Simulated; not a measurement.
# CsBr (Pm-3m): from the cell to its phonons, part 2 of 3

The cell of CsBr (Pm-3m) is at rest. What are its phonons? After the zone centre comes a 4×4×4 q mesh on a 8×8×8 k mesh.

DFT PBE, scalar-relativistic, plane waves, PAW.

So far. Step 2 (Modes at Γ): Before it was imposed, the acoustic sum rule was missed by 5.4e-4 eV/Å² and the charge sum rule by 6.7e-5 e. Small misses are needed for a sound result but don't prove that mesh and cutoff are converged. The lowest optical mode is real, 55.0 cm⁻¹.

The database entry behind the starting cell differs from later determinations by our own check (0.1 to 0.3 % short, probably kX units), so it need not match the best structure at ambient conditions.

### 3. Phonons on a q mesh

Stability and thermal properties need the whole zone. Linear response on a 4×4×4 q mesh gives force constants as far as a supercell of that size would, and the tensors from the zone-centre run are typed in so that the long-range dipole term is interpolated apart.

File input.yaml:

```yaml
crystal:
  lattice:
    - [4.3893102035, 0.0, 0.0]
    - [0.0, 4.3893102035, 0.0]
    - [0.0, 0.0, 4.3893102035]
  atoms:
    - { symbol: Cs, position: [0.0, 0.0, 0.0] }
    - { symbol: Br, position: [0.5, 0.5, 0.5] }
kpoints:
  mp_grid: { grid: [8, 8, 8] }
hamiltonian:
  xc: pbe
scf:
  occupations: { method: fixed }
output:
  eigenvalues: true
phonons:
  method: dfpt
  qmesh: [4, 4, 4]
  temperatures: { t_max: 1000, t_step: 50 }
  qpath:
    path:
      - [[0.0, 0.0, 0.0], [0.0, 0.5, 0.0], [0.5, 0.5, 0.0], [0.0, 0.0, 0.0], [0.5, 0.5, 0.5], [0.0, 0.5, 0.0]]
      - [[0.5, 0.5, 0.5], [0.5, 0.5, 0.0]]
    npoints: 10
  non_analytic_term:
    high_frequency_dielectric_tensor: [[2.9326, 0.0, 0.0], [0.0, 2.9326, 0.0], [0.0, 0.0, 2.9326]]
    born_effective_charges:
      - { species: Cs, tensor: [[1.3183, 0.0, 0.0], [0.0, 1.3183, 0.0], [0.0, 0.0, 1.3183]] }
      - { species: Br, tensor: [[-1.3183, 0.0, 0.0], [0.0, -1.3183, 0.0], [0.0, 0.0, -1.3183]] }
    source: "zone-centre run at this cell"
```

Launch:

```console
dft run input.yaml --threads 4 --pin off --max-ram 7168MiB --backend cpu --events-out ev --progress --plain --runs-dir out
```

Numbers of over 12 decimals in the logs are rounded to 6 here.

Log:

```text
[...]
Crystal: 2 atoms, lattice volume = 84.565 Å³
Basis set: ecut = 420 eV, 1647 PW (Γ), exchange–correlation on 60×60×60 points (8 copies of the dense FFT grid, shifted against one another)
Bands: 12, of which v1, the nominal top of the filled ones, is band 8 counted from 1 (7 counted from 0)
Symmetry: 48 space group operations
k-points: 35 of 512
[...]
SCF iter   1: F=—  HF=-8457.482243 eV  |F-HF|=—  |Δ(HF+E_count)|=         —  Δρ=3.20e-4  dr2=9.32e-5  ethr=1.77e-3  ⟨swp⟩=6.3  Hψ=2436  notcnv=0  defer=59
[...]
SCF iter   8: F=-8457.482811 eV  HF=-8457.482811 eV  |F-HF|=0.00e0  |Δ(HF+E_count)|=  3.73e-10  Δρ=2.94e-8  dr2=1.17e-12  ethr=1.00e-12  ⟨swp⟩=7.9  Hψ=3275  notcnv=0
SCF 1 converged in 8 iterations: F = -8457.482811 eV  dr2 = 1.17e-12
[...]
NSCF: frozen V_eff on 35 k-points
[...]
DFPT response loops at q = (0, 0, 0) (fractional): preconditioner auto → none (the input reference at scf.mixing.eps_inf says where Resta's filter doesn't serve); β = 0.50; Broyden in place of MSR1
[...]
SCF converged after 8 iterations
Free energy (F): -8457.482811 eV
[...]
Internal energy: -8457.482811 eV  (E = F + TS)
E sigma→0 (E₀):  -8457.482811 eV
Fermi energy:    2.533528 eV
[...]
--- Band table (eV; the first three rows and the last of 35) ---
  k-point 0: bands = [... 4 lower, -3.9677, 2.5129, 2.5129, 2.5129, 6.7884, 7.5105, 7.5105, 11.4336]
  k-point 1: bands = [... 4 lower, -3.9562, 2.2940, 2.4912, 2.4912, 7.1437, 7.6034, 7.8219, 11.3319]
  k-point 2: bands = [... 4 lower, -3.9279, 1.8510, 2.4376, 2.4376, 7.8663, 7.9993, 8.6230, 11.1764]
  k-point 34: bands = [... 4 lower, -4.3060, 1.5102, 1.5102, 1.5102, 10.5313, 10.5313, 10.5313, 11.3417]
--- Phonons (Γ-DFPT): 2 representative perturbations + reference (Σ response iterations 6) ---
  ASR residual: 5.156e-4 → 0.000e0 eV/Å²; symmetrization residual: 1.245e-5 eV/Å²
  ASR residual per site (eV/Å²): 5.16e-4 1.10e-5
  Γ frequencies (cm⁻¹): 0.00 0.00 0.00 55.04 55.04 55.04
--- Phonons (arbitrary-q DFPT): 10 irreducible q on the 4×4×4 mesh ---
  q = [0.0000, 0.0000, 0.0000] (star 1, of the zone-centre solve; hermiticity 4.48e-5, symmetrization 1.46e-12): -0.00 -0.00 -0.00 55.04 55.04 55.04
  q = [0.0000, 0.0000, 0.2500] (star 6, 4 solved perturbations in 640 linear systems a pass and spin channel, the states on 200 of 512 k-point pairs; hermiticity 7.80e-6, symmetrization 3.14e-13): 19.08 19.08 44.89 51.40 51.40 95.40
[...]
q = [0.0000, 0.2500, -0.5000] (star 12, 6 solved perturbations on 200 of 512 k-point pairs; hermiticity 7.20e-6, symmetrization 6.41e-14): 28.22 42.70 43.36 56.75 63.26 76.63
[...]
sum rule: each row above includes the acoustic sum rule's correction from the zone centre's row sums; it moved no ω² by more than (1.03 cm⁻¹)²
  mesh force constants: q→R imaginary residual 1.10e-18; ASR residual 5.156e-4 → 0.000e0 eV/Å²; symmetrization residual 1.110e-15 eV/Å²
  interpolated dispersion: 63 rows × 6 modes
  density of states and harmonic sums: on the 16×16×16 q-mesh, interpolated from the force constants of a 4×4×4 supercell (with the dipole–dipole term of supplied tensors)
  largest difference from the sums on the solved wave vectors: F 1.40e-2 eV, S 1.80e-5 and C_V 3.97e-6 eV/K
  zero-point energy: 0.019400 eV/cell   skipped modes (ω ≤ 0): 3   left out of the sums: 1.22e-4 of the cell's modes: C_V's classical limit lies that fraction below 3 k_B per atom; for a crystal, a wire or a layer, F and S can be off by more, and a phonons.interpolated_qmesh denser along its periods is the remedy for the sampling
```

Run time: 1.9 min. Hardware: 4 threads of Arm Neoverse V1, shared host; peak memory 1 GiB; 7.5 min of CPU time.

This step gave:

- sum-rule residual before enforcement: 5.16e-4 eV/Å²
- lowest frequency on the path: 0 cm⁻¹
- highest frequency on the path or at a solved wavevector: 99.7 cm⁻¹
- mean frequency: 52.2 cm⁻¹
- Debye temperature (second moment): 102 K
- logarithmic mean frequency: 49.2 cm⁻¹
- lowest mode on the q mesh (acoustic modes at Γ apart): 19.08 cm⁻¹
- zero-point energy per atom: 9.7 meV
- heat capacity at 300 K: 24.80 J/(mol atoms K)
- vibrational entropy at 300 K: 61.02 J/(mol atoms K)

Frequencies (cm⁻¹) solved at each irreducible wavevector; negative means imaginary. Frequencies by wavevector, by row:

```
q in reciprocal lattice units  star  mode 1  mode 2  mode 3  mode 4  mode 5  mode 6
                        0 0 0     1       0       0       0      55      55      55
                     0 0 0.25     6    19.1    19.1    44.9    51.4    51.4    95.4
                     0 0 -0.5     3    30.2    30.2    45.5    45.5    70.9    84.9
                  0 0.25 0.25    12    22.9      37    47.8    49.7    62.6      82
                  0 0.25 -0.5    12    28.2    42.7    43.4    56.8    63.3    76.6
                  0 -0.5 -0.5     3    26.1    39.6    49.9    49.9    69.3    69.3
               0.25 0.25 0.25     8    39.3    39.3      49    60.6    60.6    72.6
               0.25 0.25 -0.5    12    41.9    42.5    54.4    58.3    59.5    72.2
               0.25 -0.5 -0.5     6    41.1    50.5    50.5    57.3    68.6    68.6
               -0.5 -0.5 -0.5     1    51.1    51.1    51.1      68      68      68
```

Interpolated from a 4×4×4 q mesh, with the LO-TO term (at Γ the limit along the path; where Γ stands inside the path, tables give the limit on arrival). The phonon branches at the labelled points (cm⁻¹):

```
    point  branch 1  branch 2  branch 3  branch 4  branch 5  branch 6
        Γ         0         0         0        55        55       100
  halfway        19        19        45        51        51        95
        X        30        30        46        46        71        85
  halfway        28        43        43        57        63        77
        M        26        40        50        50        69        69
  halfway        23        37        48        50        63        82
        Γ         0         0         0        55        55       100
  halfway        39        39        49        61        61        73
        R        51        51        51        68        68        68
  halfway        42        42        54        58        60        72
        X        30        30        46        46        71        85
jump to R        51        51        51        68        68        68
  halfway        41        50        50        57        69        69
        M        26        40        50        50        69        69
```

The phonon branches as a text plot (rows in cm⁻¹):

```
     98 |***                    ****
     93 |   **                 *    *
     89 |     *               *      **
     85 |      ***                                      **
     81 |         **         *         *               *
     77 |                  **                        **
     73 |       *   **    *             *           *    *
     69 |      * **   *****              ** ********   ** *******
     64 |          ***     ***           ***     **   *    *
     60 |     *               **       **          ***      *
     56 |**        **     ***   *******             **       *
     52 |  ***    *  *****    ***        *********** **   *******
     48 |     ** *  *** **   *          *  **    **    **  *  *
     44 |   *   *****     *** *        * **        **    *  *  *
     39 |          * *****              *            *       *  *
     35 |         *          * *     ***              **      *
     31 |      ****           *                        ***     *
     27 |  *  *    **********       ***                         *
     23 |    *               * **
     19 | * *                 * *   *
     15 |                      *   *
     10 |* *                    ** *
      6 | *                      *
      2 |*                        *
         Γ      X      M          Γ            R        X|R     M
```

Tetrahedra on a 16×16×16 mesh, mean over bins of 1 cm-1. Interpolated from a 4×4×4 q mesh. Table of phonon density of states by wavenumber; read off at these points:

```
wavenumber (cm⁻¹)  phonon density of states (1/cm⁻¹/cell)
              0.5                                  1.0e-5
              3.5                                  2.6e-4
              5.5                                  8.1e-4
              8.5                                 0.00202
             11.5                                  0.0045
             13.5                                 0.00701
             16.5                                  0.0112
             19.5                                  0.0173
             21.5                                  0.0231
             24.5                                  0.0375
             27.5                                   0.102
             29.5                                  0.0982
             32.5                                  0.0721
             35.5                                  0.0660
             37.5                                  0.0672
             40.5                                  0.0746
             43.5                                  0.0945
             45.5                                   0.143
             48.5                                   0.171
             51.5                                   0.206
             54.5                                   0.175
             56.5                                   0.151
             59.5                                  0.0849
             62.5                                   0.114
             64.5                                  0.0951
             67.5                                   0.117
             68.5                                   0.133
             70.5                                  0.0737
             72.5                                  0.0505
             75.5                                  0.0385
             78.5                                  0.0334
             80.5                                  0.0318
             83.5                                  0.0299
             86.5                                  0.0219
             88.5                                  0.0181
             91.5                                  0.0141
             94.5                                  0.0106
             96.5                                 0.00803
             99.5                                  4.0e-4
```

Phonopy on the run's constants, 13x13x13 mesh, Gaussian sigma 2.0 cm-1. Interpolated from a 4×4×4 q mesh. Table of partial phonon density of states by wavenumber; read off at these points; values in 1/cm⁻¹/cell:

```
wavenumber (cm⁻¹)       Br       Cs
            -5.00   5.0e-6   5.0e-6
            -2.50   4.5e-5   8.0e-5
             0.00   1.1e-4   1.8e-4
             2.50   1.3e-4   2.2e-4
             5.00   4.3e-4   7.4e-4
             7.50   7.1e-4  0.00124
            10.00   9.7e-4  0.00178
            12.50  0.00212  0.00397
            15.00  0.00322  0.00628
            17.50  0.00499   0.0105
            20.00  0.00611   0.0144
            22.50  0.00717   0.0219
            25.00  0.00872   0.0408
            27.50   0.0101   0.0692
            29.20   0.0105   0.0781
            30.00   0.0103   0.0765
            32.50  0.00868   0.0674
            35.00  0.00728    0.062
            37.50  0.00815   0.0516
            40.00   0.0177   0.0636
            42.50   0.0375   0.0645
            45.00   0.0569   0.0729
            47.50   0.0705   0.0819
            50.00   0.0819   0.0981
            51.50   0.0850    0.105
            52.50   0.0846    0.103
            55.00   0.0819   0.0779
            57.50   0.0728   0.0471
            60.00   0.0609   0.0348
            62.50   0.0675   0.0325
            65.00   0.0751   0.0244
            67.50   0.0895   0.0170
            68.40   0.0906   0.0144
            70.00   0.0799  0.00962
            72.50   0.0533  0.00382
            75.00   0.0373  0.00266
            77.50   0.0317  0.00331
            80.00   0.0281  0.00403
            82.50   0.0246  0.00449
            85.00   0.0207  0.00500
            87.50   0.0156  0.00511
            90.00   0.0115  0.00473
            92.50  0.00888  0.00419
            95.00  0.00667  0.00347
            97.50  0.00403  0.00223
           100.00  0.00141   8.1e-4
           102.50   2.1e-4   1.2e-4
           105.00   1.0e-5   5.0e-6
           107.50        0        0
```

Second derivatives of the energy by pair, one row for each kind of neighbour of each atom listed. Each entry sums the pair over the periodic images of the supercell that the q mesh stands for, and in a polar crystal it holds the long-range dipole part too. Force constants by pair, by row:

```
atom  neighbour  distance (Å)  third of the trace (eV/Å²)  along the pair's line (eV/Å²)
 Cs1     itself             0                       1.076                              –
 Cs1         Br         3.801                     -0.1114                        -0.1433
 Cs1         Cs         4.389                     -0.0218                        -0.2899
 Cs1         Cs         6.207                     -0.0025                        -0.0711
 Cs1         Br         7.279                      0.0049                         0.0491
 Br2     itself             0                       1.103                              –
 Br2         Cs         3.801                     -0.1114                        -0.1433
 Br2         Br         4.389                     -0.0271                        -0.2407
 Br2         Br         6.207                    -6.00e-4                        -0.0608
 Br2         Cs         7.279                      0.0049                         0.0491
```

Harmonic thermodynamic functions per atom, from the density of states. Interpolated from a 4×4×4 q mesh. Thermodynamic functions, by row:

```
T (K)  F_vib (meV/atom)  S (J/mol-atom/K)  C_V (J/mol-atom/K)
    0               9.7                 0                   0
   50               5.8             18.64               20.53
  100             -8.26             34.18                23.7
  200            -53.34             50.99               24.62
  300            -111.7             61.02                24.8
  400            -178.8             68.16               24.86
  500            -252.5             73.71               24.89
  600            -331.3             78.25               24.91
  700            -414.4             82.09               24.91
  800            -501.3             85.42               24.92
  900            -591.4             88.36               24.92
 1000            -684.3             90.98               24.93
```

Harmonic mean-square displacement, third of the trace. Interpolated from a 4×4×4 q mesh. Mean square displacements, by row:

```
T (K)  Cs1 U_eq (Å²)  Br2 U_eq (Å²)
    0        0.00321        0.00389
  100        0.01373        0.01262
  300        0.04038        0.03654
  600         0.0806        0.07282
```

Symmetry leaves 10 wavevectors to solve. The lowest mode among them, the acoustic zeros apart, lies at q = (0, 0, 0.25) and is real, 19.1 cm⁻¹.

(Part 2 of 3 ends here.)

[Logs are printed without paths, hosts, clocks, repeated set-up lines and the standing remarks that a program may print on its own settings, such as how far it seeks lower states.]

[Hosts, paths, dates, database ids (printed as entryN), source tags and the programs' standing remarks are cut or masked in the printed files.]
